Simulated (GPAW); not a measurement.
# Cost against accuracy in the optics of AlP, part 2 of 2

Aim: to see which settings the spectrum of AlP depends on, and what each costs. The cell comes from an older database entry, whose edges can differ from later determinations, mostly by under a per cent.

GPAW 26.7.0; DFT, LDA, plane-wave PAW (GPAW data sets), scalar-relativistic, RPA, optical limit.

So far, electronic dielectric constant ε∞, mean over x, y and z (by symmetry where fewer were run): step 3 (dielectric function, RPA) 8.01.

The database entry behind the starting cell differs from later determinations by our own check (0.1 to 0.3 % short, probably kX units), so it need not match the best structure at ambient conditions.

**7. Scissors of 1.6 eV**

df.py

```python
from gpaw.response.df import DielectricFunction

df = DielectricFunction('full.gpw', frequencies={'type': 'nonlinear', 'domega0': 0.03, 'omega2': 8},
                        ecut=50,
                        eta=0.15,
                        nbands=36,
                        eshift=1.6,
                        txt='df.txt')
for direction in ['x']:
    df.get_dielectric_function(xc='RPA', direction=direction, filename=f'df_{direction}.csv')
```

On the command line:

```console
> OMP_NUM_THREADS=1 python df.py
```

Numbers of over 12 decimals in the logs are rounded to 6 here.

Log:

```text
Using integrator: PointIntegrator
NonLinearFrequencyDescriptor(from 0.000 to 54.791 eV, 477 points)
Nonperiodic BCs:  [False False False]
Using integrator: PointIntegrator
NonLinearFrequencyDescriptor(from 0.000 to 54.791 eV, 477 points)
Nonperiodic BCs:  [False False False]

Calculating chi0 body with:
    Ground state adapter containing:
    Number of spins: 1
    Number of kpoints: 1331
    Number of irreducible kpoints: 56
    Number of completely occupied states: 4
    Number of partially occupied states: 4

    Linear response parametrization:
    q_c: [0.0, 0.0, 0.0]
[...]
Calculating chi0 optical extensions with:
    Ground state adapter containing:
    Number of spins: 1
    Number of kpoints: 1331
    Number of irreducible kpoints: 56
    Number of completely occupied states: 4
    Number of partially occupied states: 4

    Linear response parametrization:
    Number of frequency points: 477
    Planewave cutoff: 50.0
    Number of bands: 36
    Number of planewaves: 27
    Broadening (eta): 0.15
Integrating chi0 head and wings.

Symmetries of q_c:
    Direct symmetries (Uq -> q): 24
    Indirect symmetries (TUq -> q): 24
In total 48 allowed symmetries.

56 groups of equivalent kpoints. 95.792637% reduction.

Integral kind: spectral function wings
```

Elapsed: 3.7 s, on 1 thread of Arm Neoverse V2, shared host; peak memory 0.21 GiB.

Read-outs, printed or worked out from the files:

| Property | Result |
| --- | --- |
| electronic dielectric constant ε∞, mean over x, y and z (by symmetry where fewer were run) | 6.367 |
| main peak of Im epsilon, first axis | 6.008 eV |

The runs together. Im ε against photon energy; read off at these points:

```
photon energy (eV)  base run  scissors of 1.6 eV
             0.000         0                   0
             0.250    0.0231             0.00938
             0.500    0.0470              0.0189
             0.750    0.0729              0.0289
             1.000     0.102              0.0394
             1.250     0.136              0.0508
             1.500     0.177              0.0634
             1.750     0.229              0.0775
             2.000     0.297              0.0936
             2.250     0.393               0.112
             2.500     0.539               0.135
             2.750     0.788               0.162
             3.000      1.34               0.196
             3.250      2.64               0.240
             3.500      6.67               0.298
             3.750      9.75               0.379
             4.000      16.6               0.499
             4.250      19.6               0.695
             4.425      21.5               0.927
             4.500      20.1                1.08
             4.750      17.3                2.05
             5.000      14.7                4.73
             5.250      12.2                8.76
             5.500      13.7                13.2
             5.565      14.1                15.6
             5.750      10.7                18.8
             6.000      7.11                21.5
             6.250      6.79                17.2
             6.500      6.14                16.1
             6.750      4.67                13.4
             7.000      4.53                12.4
             7.250      4.74                13.2
             7.500      4.18                8.07
             7.750      4.01                6.81
             8.000      3.60                6.97
             8.250      2.69                4.94
             8.500      2.41                4.62
             8.750      2.04                4.57
             9.000      2.24                4.70
             9.250      2.41                4.09
             9.500      1.72                4.16
             9.750      1.41                2.90
            10.000      1.67                2.64
            10.250      1.85                2.18
            10.500      1.39                2.28
            10.750      1.07                2.40
            11.000      1.05                2.21
            11.250      1.04                1.43
            11.500     0.782                1.62
            11.750     0.817                1.91
            12.000     0.805                1.64
            12.250     0.687                1.19
            12.500     0.657                1.11
            12.750     0.545                1.12
            13.000     0.481               0.886
            13.250     0.476               0.819
            13.500     0.407               0.897
            13.750     0.414               0.728
```

ε∞ goes from 8.01 to 6.37 and the main peak goes from 4.41 to 6.01 eV, at about the same cost with the bands' step included (this step alone took 3.7 s, against 3.7 s).

**8. Scissors of 2 eV**

df.py, as its differences from that of step 7:

```diff
@@ -6,3 +6,3 @@
                         nbands=36,
-                        eshift=1.6,
+                        eshift=2.0,
                         txt='df.txt')
```

On the command line:

```console
> OMP_NUM_THREADS=1 python df.py
```

Log:

```text
Using integrator: PointIntegrator
NonLinearFrequencyDescriptor(from 0.000 to 54.791 eV, 477 points)
Nonperiodic BCs:  [False False False]
Using integrator: PointIntegrator
NonLinearFrequencyDescriptor(from 0.000 to 54.791 eV, 477 points)
Nonperiodic BCs:  [False False False]

Calculating chi0 body with:
    Ground state adapter containing:
    Number of spins: 1
    Number of kpoints: 1331
    Number of irreducible kpoints: 56
    Number of completely occupied states: 4
    Number of partially occupied states: 4

    Linear response parametrization:
    q_c: [0.0, 0.0, 0.0]
[...]
Calculating chi0 optical extensions with:
    Ground state adapter containing:
    Number of spins: 1
    Number of kpoints: 1331
    Number of irreducible kpoints: 56
    Number of completely occupied states: 4
    Number of partially occupied states: 4

    Linear response parametrization:
    Number of frequency points: 477
    Planewave cutoff: 50.0
    Number of bands: 36
    Number of planewaves: 27
    Broadening (eta): 0.15
Integrating chi0 head and wings.

Symmetries of q_c:
    Direct symmetries (Uq -> q): 24
    Indirect symmetries (TUq -> q): 24
In total 48 allowed symmetries.

56 groups of equivalent kpoints. 95.792637% reduction.

Integral kind: spectral function wings
```

Run time: 3.7 s. Hardware: 1 thread; peak memory 0.21 GiB.

Numbers from this step:

| Quantity | Value |
| --- | --- |
| electronic dielectric constant ε∞, mean over x, y and z (by symmetry where fewer were run) | 6.074 |
| main peak of Im epsilon, first axis | 6.411 eV |

The runs together. Table of Im ε by photon energy; read off at these points:

```
photon energy (eV)  base run  scissors of 2 eV
             0.000         0                 0
             0.250    0.0231           0.00779
             0.500    0.0470            0.0157
             0.750    0.0729            0.0239
             1.000     0.102            0.0326
             1.250     0.136            0.0418
             1.500     0.177            0.0518
             1.750     0.229            0.0630
             2.000     0.297            0.0755
             2.250     0.393            0.0898
             2.500     0.539             0.106
             2.750     0.788             0.126
             3.000      1.34             0.150
             3.250      2.64             0.179
             3.500      6.67             0.216
             3.750      9.75             0.265
             4.000      16.6             0.331
             4.250      19.6             0.425
             4.425      21.5             0.518
             4.500      20.1             0.569
             4.750      17.3             0.816
             5.000      14.7              1.37
             5.250      12.2              2.68
             5.500      13.7              6.72
             5.565      14.1              7.78
             5.750      10.7              9.80
             6.000      7.11              16.6
             6.250      6.79              19.7
             6.387      6.94              21.5
             6.500      6.14              20.3
             6.750      4.67              17.4
             7.000      4.53              14.8
             7.250      4.74              12.3
             7.500      4.18              13.9
             7.750      4.01              10.9
             8.000      3.60              7.25
             8.250      2.69              6.89
             8.500      2.41              6.26
             8.750      2.04              4.78
             9.000      2.24              4.62
             9.250      2.41              4.83
             9.500      1.72              4.30
             9.750      1.41              4.11
            10.000      1.67              3.72
            10.250      1.85              2.77
            10.500      1.39              2.49
            10.750      1.07              2.11
            11.000      1.05              2.32
            11.250      1.04              2.50
            11.500     0.782              1.80
            11.750     0.817              1.47
            12.000     0.805              1.73
            12.250     0.687              1.92
            12.500     0.657              1.46
            12.750     0.545              1.12
            13.000     0.481              1.10
            13.250     0.476              1.09
            13.500     0.407             0.823
            13.750     0.414             0.855
```

ε∞ goes from 8.01 to 6.07 and the main peak goes from 4.41 to 6.41 eV, at about the same cost with the bands' step included (this step alone took 3.7 s, against 3.7 s).

**9. Cost and result**

Times include the step that made the bands; memory is that of the last step alone.

Times are for 1 thread of Arm Neoverse V2, shared host. The series side by side:

```
no.                       run  electronic dielectric constant ε∞, mean over x, y and z (by symmetry where fewer were run)  main peak of Im epsilon, first axis (eV)  time  memory (GiB)
  1  dielectric function, RPA                                                                                       8.008                                     4.410  48 s          0.21
  2        scissors of 0.4 eV                                                                                       7.503                                     4.810  48 s          0.21
  3        scissors of 0.8 eV                                                                                       7.072                                     5.209  48 s          0.21
  4        scissors of 1.2 eV                                                                                       6.696                                     5.608  48 s          0.21
  5        scissors of 1.6 eV                                                                                       6.367                                     6.008  48 s          0.21
  6          scissors of 2 eV                                                                                       6.074                                     6.411  48 s          0.21
```

**10. Summary of results**

```yaml
electronic_dielectric_constant_eps_infinity_mean_over_x_y_and_z_by_symmetry_where_fewer_were_run_rpa: 8.01
main_peak_of_im_epsilon_first_axis: 4.41 eV
```

What this shows: ε∞ moves most in “scissors of 2 eV” (-24 %), “scissors of 1.6 eV” (-20 %) and “scissors of 1.2 eV” (-16 %). On the mesh the gap is 1.49 eV and the least direct gap 3.16 eV, so on this mesh the band edges lie at different points. Across the runs of step 9 the electronic dielectric constant ε∞, mean over x, y and z (by symmetry where fewer were run) runs from 6.07 (scissors of 2 eV) to 8.01 (dielectric function, RPA). Excitons and phonon-assisted transitions are missing; LDA gaps are as a rule too small, which pulls the onset down and ε∞ up. The sum runs over mesh points, so small or evenly spaced maxima can still be ripples of the mesh.

[Machine, clock and banner lines and Python warnings are left out of the logs.]

[Logs are printed without paths, hosts, clocks, repeated set-up lines and the standing remarks that a program may print on its own settings, such as how far it seeks lower states.]

[Hosts, paths, dates, database ids (printed as entryN), source tags and the programs' standing remarks are cut or masked in the printed files.]
